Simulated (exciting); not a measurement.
**Electron–core-hole interaction in the N K spectrum of PNF2**

How far do the exchange and direct terms reshape the N K edge of PNF2?

Program: exciting sodium. Level of theory: X-ray absorption, core-level Bethe-Salpeter equation, exchange and statically screened direct term, Tamm-Dancoff, all-electron LAPW+lo LDA. Results are calculated unless marked as measured.

Most raw output is cut from this account.

**1. Starting point**

The structure is orthorhombic, space group Cmc2_1 (No. 36). Conventional cell: a = 8.690 Å, b = 5.380 Å, c = 4.860 Å, α = 90.00°, β = 90.00°, γ = 90.00°. P has 2 F at 1.46 Å and 2 N at 1.46 to 1.52 Å nearest. F has 1 P at 1.46 Å nearest. Nearest to N lie 2 P at 1.46 to 1.52 Å. Farther neighbours and most contacts between anions are not listed.

Coordinates:

```xyz
8
Lattice="4.3450 -2.6900 0.0000 4.3450 2.6900 0.0000 0.0000 0.0000 4.8600" Properties=species:S:1:pos:R:3 pbc="T T T"
P     4.3450   -1.9960    2.4300
P     4.3450    1.9960    0.0000
F     5.4312   -1.0814    2.0995
F     3.2587    1.0814    4.5295
F     3.2587   -1.0814    2.0995
F     5.4312    1.0814    4.5295
N     4.3450    2.2327    1.4434
N     4.3450   -2.2327    3.8734
```

Differences between curves are given as r.m.s. difference over r.m.s. height.

**2. Ground state**

The species files are the program's own, with muffin-tin radii set in the input.

Contents of input.xml:

```
<input>
  <title>PNF2</title>
  <structure speciespath="." autormt="false" epslat="1.0e-5">
    <crystal>
      <basevect>8.2108600100 -5.0833632743 0.0000000000</basevect>
      <basevect>8.2108600100 5.0833632743 0.0000000000</basevect>
      <basevect>0.0000000000 0.0000000000 9.1840689640</basevect>
    </crystal>
    <species speciesfile="P.xml" rmt="1.549">
      <atom coord="0.8710000000 0.1290000000 0.5000000000"/>
      <atom coord="0.1290000000 0.8710000000 0.0000000000"/>
    </species>
    <species speciesfile="F.xml" rmt="1.123">
      <atom coord="0.8260000000 0.4240000000 0.4320000000"/>
      <atom coord="0.1740000000 0.5760000000 0.9320000000"/>
      <atom coord="0.5760000000 0.1740000000 0.4320000000"/>
      <atom coord="0.4240000000 0.8260000000 0.9320000000"/>
    </species>
    <species speciesfile="N.xml" rmt="1.132">
      <atom coord="0.0850000000 0.9150000000 0.2970000000"/>
      <atom coord="0.9150000000 0.0850000000 0.7970000000"/>
    </species>
  </structure>
  <groundstate do="fromscratch" xctype="LDA_PW" ngridk="3 3 3" rgkmax="6.5" gmaxvr="15" nempty="8" swidth="0.001" maxscl="100" epsengy="1e-5"/>
</input>
```

Run with:

```console
$ OMP_NUM_THREADS=1 mpirun -n 4 exciting
```

The job ended after 14 min (4 MPI ranks of Intel Xeon at 2.70GHz, shared host).

The mesh shows a gap of 6.00 eV. Core levels (Dirac, from the valence top):

```csv
atom,level,energy (eV)
P,1s1/2,-2070.4
P,2s1/2,-167.5
P,2p1/2,-119.5
P,2p3/2,-118.6
F,1s1/2,-650.5
N,1s1/2,-369.8
```

**3. A richer basis for the empty states**

Each species file gets more local orbitals, built from u and its energy derivative at 0.15 Ha and u at 0.9 Ha.

input.xml is that of step 2.

Contents of SPECIES.xml, added lines:

```
<lo l="L">  <!-- L = 0, 1, 2 -->
  <wf matchingOrder="0" trialEnergy="0.1500" searchE="false"/>
  <wf matchingOrder="1" trialEnergy="0.1500" searchE="false"/>
  <wf matchingOrder="0" trialEnergy="0.9000" searchE="false"/>
</lo>
```

Run with:

```console
$ OMP_NUM_THREADS=1 mpirun -n 4 exciting
```

Wall time 15 min (4 MPI ranks).

Against the first ground state the total energy moves by -5 meV an atom and the gap by 0.00 eV.

**4. Screening, kernels and BSE for N atom 7**

The absorber has 1 P at 1.46 Å and 1 P at 1.52 Å (bent, 140°, site symmetry m).

input.xml: that of step 3 with these lines changed.

```diff
@@ -23,3 +23,20 @@
   </structure>
-  <groundstate do="fromscratch" xctype="LDA_PW" ngridk="3 3 3" rgkmax="6.5" gmaxvr="15" nempty="8" swidth="0.001" maxscl="100" epsengy="1e-5"/>
+  <groundstate do="skip" xctype="LDA_PW" ngridk="3 3 3" rgkmax="6.5" gmaxvr="15" nempty="8" swidth="0.001" maxscl="100" epsengy="1e-5"/>
+  <xs xstype="BSE" ngridk="3 3 3" ngridq="3 3 3" vkloff="0.097 0.273 0.493" rgkmax="6.5" nempty="43" gqmax="3" lmaxapwwf="5" lmaxemat="2" broad="0.01654" tevout="true">
+    <energywindow intv="13.369 14.986" points="439"/>
+    <screening screentype="full" nempty="71"/>
+    <BSE xas="true" xasspecies="3" xasatom="1" xasedge="K" bsetype="singlet" nstlxas="1 39"/>
+    <qpointset>
+      <qpoint>0 0 0</qpoint>
+    </qpointset>
+    <plan>
+      <doonly task="xsgeneigvec"/>
+      <doonly task="writepmatxs"/>
+      <doonly task="scrgeneigvec"/>
+      <doonly task="scrwritepmat"/>
+      <doonly task="screen"/>
+      <doonly task="scrcoulint"/>
+      <doonly task="exccoulint"/>
+    </plan>
+  </xs>
 </input>
```

Contents of input.xml for the last start (plan only):

```
  <plan>
    <doonly task="bse"/>
  </plan>
```

Run with:

```console
$ OMP_NUM_THREADS=1 mpirun -n 4 exciting
$ OMP_NUM_THREADS=4 exciting
```

The job ended after 34 min (4 MPI ranks).

Wall time by task: xsgeneigvec 2.3 min, writepmatxs 19 s, scrgeneigvec 2.6 min, scrwritepmat 26 s, screen 8.2 min, scrcoulint 9 min, exccoulint 11 min, bse 7.7 s.

The N K spectrum of N atom 7 (energy from the Kohn–Sham onset, core level to the lowest empty state found on the meshes used, 375.78 eV; the ground-state mesh sets it, and the shifted mesh has its lowest transition 0.29 eV above it; Im ε scaled to the maximum of the singlet run; cut below the end of the band set):

```csv
E (eV),isotropic,ε ∥ a,ε ∥ b,ε ∥ c
-6.0,0.02,0.03,0.02,0.02
-5.5,0.03,0.04,0.02,0.02
-5.0,0.03,0.05,0.02,0.03
-4.5,0.04,0.06,0.03,0.04
-4.0,0.06,0.09,0.04,0.05
-3.5,0.08,0.13,0.05,0.07
-3.0,0.14,0.24,0.08,0.11
-2.5,0.27,0.49,0.14,0.19
-2.0,0.63,1.29,0.20,0.39
-1.5,1.00,1.68,0.26,1.05
-1.0,0.88,0.81,0.54,1.29
-0.5,0.80,0.80,0.92,0.67
0.0,0.69,0.62,0.82,0.62
0.5,0.58,0.36,0.72,0.68
1.0,0.57,0.29,0.75,0.68
1.5,0.57,0.30,0.82,0.59
2.0,0.53,0.32,0.82,0.45
2.5,0.52,0.34,0.83,0.39
3.0,0.52,0.36,0.84,0.36
3.5,0.49,0.28,0.75,0.42
4.0,0.41,0.24,0.57,0.41
4.5,0.33,0.24,0.43,0.32
5.0,0.28,0.29,0.32,0.23
5.5,0.24,0.31,0.21,0.20
6.0,0.23,0.31,0.18,0.18
6.5,0.23,0.36,0.17,0.17
7.0,0.24,0.40,0.17,0.14
7.5,0.21,0.34,0.17,0.12
8.0,0.21,0.33,0.17,0.12
8.5,0.21,0.34,0.15,0.14
9.0,0.19,0.29,0.13,0.15
9.5,0.19,0.31,0.13,0.12
10.0,0.19,0.33,0.13,0.10
10.5,0.16,0.25,0.15,0.09
11.0,0.14,0.20,0.16,0.08
11.5,0.12,0.15,0.15,0.07
12.0,0.12,0.14,0.13,0.09
12.5,0.12,0.14,0.12,0.09
13.0,0.12,0.16,0.12,0.09
13.5,0.13,0.18,0.13,0.09
14.0,0.14,0.18,0.15,0.09
14.5,0.14,0.14,0.18,0.09
15.0,0.12,0.11,0.16,0.09
15.5,0.11,0.11,0.13,0.08
16.0,0.11,0.10,0.14,0.09
16.5,0.10,0.09,0.13,0.08
17.0,0.10,0.07,0.12,0.10
17.5,0.09,0.06,0.11,0.11
```

Maxima (height): -1.5 eV (1.00) and 6.8 eV (0.24).

The Hamiltonian has 2106 rows. The lowest groups of eigenvalues and the brightest ones, on the scale above (the program counts from the shifted mesh's onset, 0.29 eV higher). Core spinors bring spin-forbidden partners, so dark means forbidden by spin or by symmetry, and the shifted mesh splits states that symmetry would keep together:

```
energy (eV)  states within 10 meV  relative strength
     -2.585                     2              0.018
     -2.206                     1               dark
     -2.187                     1              0.054
     -1.763                     1               dark
     -1.680                     1               1.00
     -1.276                     1               dark
     -1.211                     1               0.77
     -0.639                     1               0.20
     -0.508                     1               0.27
     -0.371                     2               0.10
      0.708                     2               0.10
      3.413                     1              0.081
```

**5. Independent particles**

input.xml: that of step 4 with these lines changed.

```diff
@@ -27,3 +27,3 @@
     <screening screentype="full" nempty="71"/>
-    <BSE xas="true" xasspecies="3" xasatom="1" xasedge="K" bsetype="singlet" nstlxas="1 39"/>
+    <BSE xas="true" xasspecies="3" xasatom="1" xasedge="K" bsetype="IP" nstlxas="1 39"/>
     <qpointset>
@@ -32,9 +32,3 @@
     <plan>
-      <doonly task="xsgeneigvec"/>
-      <doonly task="writepmatxs"/>
-      <doonly task="scrgeneigvec"/>
-      <doonly task="scrwritepmat"/>
-      <doonly task="screen"/>
-      <doonly task="scrcoulint"/>
-      <doonly task="exccoulint"/>
+      <doonly task="bse"/>
     </plan>
```

Run with:

```console
$ OMP_NUM_THREADS=4 exciting
```

Run time: 3 s. Hardware: 4 threads.

Maxima (height): 3.2 eV (0.38), 5.4 eV (0.52), 6.5 eV (0.51), 8.4 eV (0.66) and 10.3 eV (0.39); 3 lower ones aren't listed. Against the singlet run the r.m.s. difference is 91 %. Moving the earlier curve by +6.7 eV leaves 40 %. The highest maximum lies at 8.4 eV (0.66), against -1.5 eV (1.00).

**6. Exchange alone**

input.xml: that of step 5 with these lines changed.

```diff
@@ -27,3 +27,3 @@
     <screening screentype="full" nempty="71"/>
-    <BSE xas="true" xasspecies="3" xasatom="1" xasedge="K" bsetype="IP" nstlxas="1 39"/>
+    <BSE xas="true" xasspecies="3" xasatom="1" xasedge="K" bsetype="RPA" nstlxas="1 39"/>
     <qpointset>
```

Run with:

```console
$ OMP_NUM_THREADS=4 exciting
```

Elapsed: 12 s, on 4 threads.

Maxima (height): 5.5 eV (0.50), 6.6 eV (0.50), 8.5 eV (0.67), 10.3 eV (0.40) and 13.3 eV (0.36); 3 lower ones aren't listed. Against the independent-particle run the r.m.s. difference is 4 %.

**7. A changed run**

In this try the input is made faulty on purpose, to show what that does.

input.xml: that of step 6 with these lines changed.

```diff
@@ -24,6 +24,6 @@
   <groundstate do="skip" xctype="LDA_PW" ngridk="3 3 3" rgkmax="6.5" gmaxvr="15" nempty="8" swidth="0.001" maxscl="100" epsengy="1e-5"/>
-  <xs xstype="BSE" ngridk="3 3 3" ngridq="3 3 3" vkloff="0.097 0.273 0.493" rgkmax="6.5" nempty="43" gqmax="3" lmaxapwwf="5" lmaxemat="2" broad="0.01654" tevout="true">
+  <xs xstype="BSE" ngridk="2 2 2" ngridq="2 2 2" vkloff="0 0 0" rgkmax="6.5" nempty="43" gqmax="3" lmaxapwwf="5" lmaxemat="2" broad="0.01654" tevout="true">
     <energywindow intv="13.369 14.986" points="439"/>
     <screening screentype="full" nempty="71"/>
-    <BSE xas="true" xasspecies="3" xasatom="1" xasedge="K" bsetype="RPA" nstlxas="1 39"/>
+    <BSE xas="true" xasspecies="3" xasatom="1" xasedge="K" bsetype="singlet" nstlxas="1 39"/>
     <qpointset>
@@ -32,3 +32,9 @@
     <plan>
-      <doonly task="bse"/>
+      <doonly task="xsgeneigvec"/>
+      <doonly task="writepmatxs"/>
+      <doonly task="scrgeneigvec"/>
+      <doonly task="scrwritepmat"/>
+      <doonly task="screen"/>
+      <doonly task="scrcoulint"/>
+      <doonly task="exccoulint"/>
     </plan>
```

Contents of input.xml for the last start (plan only):

```
  <plan>
    <doonly task="bse"/>
  </plan>
```

Run with:

```console
$ OMP_NUM_THREADS=1 mpirun -n 4 exciting
$ OMP_NUM_THREADS=4 exciting
```

The job ended after 9.6 min (4 MPI ranks).

The input has a fault: a coarse mesh through the zone centre samples only symmetric points. In all it changes the k mesh from 3×3×3 to 2×2×2 and mesh offset from shifted to 0 0 0. Against the singlet run the r.m.s. difference is 19 %. The highest maximum lies at -1.3 eV (1.39), against -1.5 eV (1.00). The first bright state moves from -2.19 to -1.34 eV. The lowest bare transition of this run lies at 0.00 eV, against 0.29. A coarse mesh samples few band energies, and it inflates the long-range part of the attraction. Symmetric points repeat the same band energies.

| E (eV) | first run | this run |
| --- | --- | --- |
| -6.0 | 0.02 | 0.02 |
| -5.0 | 0.03 | 0.03 |
| -4.0 | 0.06 | 0.06 |
| -3.0 | 0.14 | 0.13 |
| -2.0 | 0.63 | 0.44 |
| -1.0 | 0.88 | 1.19 |
| 0.0 | 0.69 | 0.60 |
| 1.0 | 0.57 | 0.50 |
| 2.0 | 0.53 | 0.49 |
| 3.0 | 0.52 | 0.57 |
| 4.0 | 0.41 | 0.45 |
| 5.0 | 0.28 | 0.35 |
| 6.0 | 0.23 | 0.21 |
| 7.0 | 0.24 | 0.17 |
| 8.0 | 0.21 | 0.22 |
| 9.0 | 0.19 | 0.23 |
| 10.0 | 0.19 | 0.19 |
| 11.0 | 0.14 | 0.17 |
| 12.0 | 0.12 | 0.09 |
| 13.0 | 0.12 | 0.11 |
| 14.0 | 0.14 | 0.16 |
| 15.0 | 0.12 | 0.10 |
| 16.0 | 0.11 | 0.09 |
| 17.0 | 0.10 | 0.10 |

**8. From independent particles to the full kernel**

```csv
level,curve passes 0.15 (eV),highest maximum (eV),its height
IP,1.7,8.4,0.66
RPA,1.8,8.5,0.67
singlet,-2.9,-1.5,1.00
```

```csv
E (eV),IP,RPA,singlet
-6.0,0.01,0.01,0.02
-5.0,0.01,0.01,0.03
-4.0,0.01,0.01,0.06
-3.0,0.01,0.01,0.14
-2.0,0.01,0.01,0.63
-1.0,0.02,0.02,0.88
0.0,0.04,0.04,0.69
1.0,0.11,0.10,0.57
2.0,0.21,0.19,0.53
3.0,0.38,0.35,0.52
4.0,0.36,0.34,0.41
5.0,0.47,0.44,0.28
6.0,0.50,0.48,0.23
7.0,0.50,0.49,0.24
8.0,0.62,0.59,0.21
9.0,0.48,0.51,0.19
10.0,0.37,0.38,0.19
11.0,0.30,0.31,0.14
12.0,0.30,0.30,0.12
13.0,0.34,0.35,0.12
14.0,0.27,0.29,0.14
15.0,0.21,0.22,0.12
16.0,0.25,0.26,0.11
17.0,0.26,0.27,0.10
```

**9. Summary of results**

| Item | Value |
| --- | --- |
| absorber and edge | N K, atom 7 |
| surroundings | 1 P at 1.46 Å and 1 P at 1.52 Å (bent, 140°, site symmetry m) |
| first bright state | -2.19 eV from the Kohn–Sham onset, on this mesh |
| highest maximum | -1.5 eV |
| cost of the BSE run | 34 min on 4 MPI ranks of Intel Xeon at 2.70GHz, shared host; the last task ran on as many threads |

Is a core exciton bound? Yes on this mesh: the first bright state (over 5 % of the brightest) lies at -2.19 eV from the Kohn–Sham onset and at -2.48 eV from the lowest bare transition of its own mesh; weaker or dark states reach down to -2.59 eV. Exchange alone changes the independent-particle spectrum by 4 % r.m.s. Binding energies aren't converged on 27 k points, and fine structure above the first lines is partly noise of the mesh. Exchange and the short-range direct term aren't converged in the kernel cutoff. The zero comes from the unshifted 3×3×3 ground-state mesh; it is exact only where the band minimum lies on that mesh. The Kohn–Sham onset, 376 eV, is no photon energy: the scale needs a rigid shift. No quasiparticle correction widens the gap or stretches the bands. Vibrations and energy-dependent lifetimes are left out. The structure is a published determination, not relaxed.

[Logs are printed without paths, hosts, clocks, repeated set-up lines and the standing remarks that a program may print on its own settings, such as how far it seeks lower states.]

[Hosts, paths, dates, database ids (printed as entryN), source tags and the programs' standing remarks are cut or masked in the printed files.]
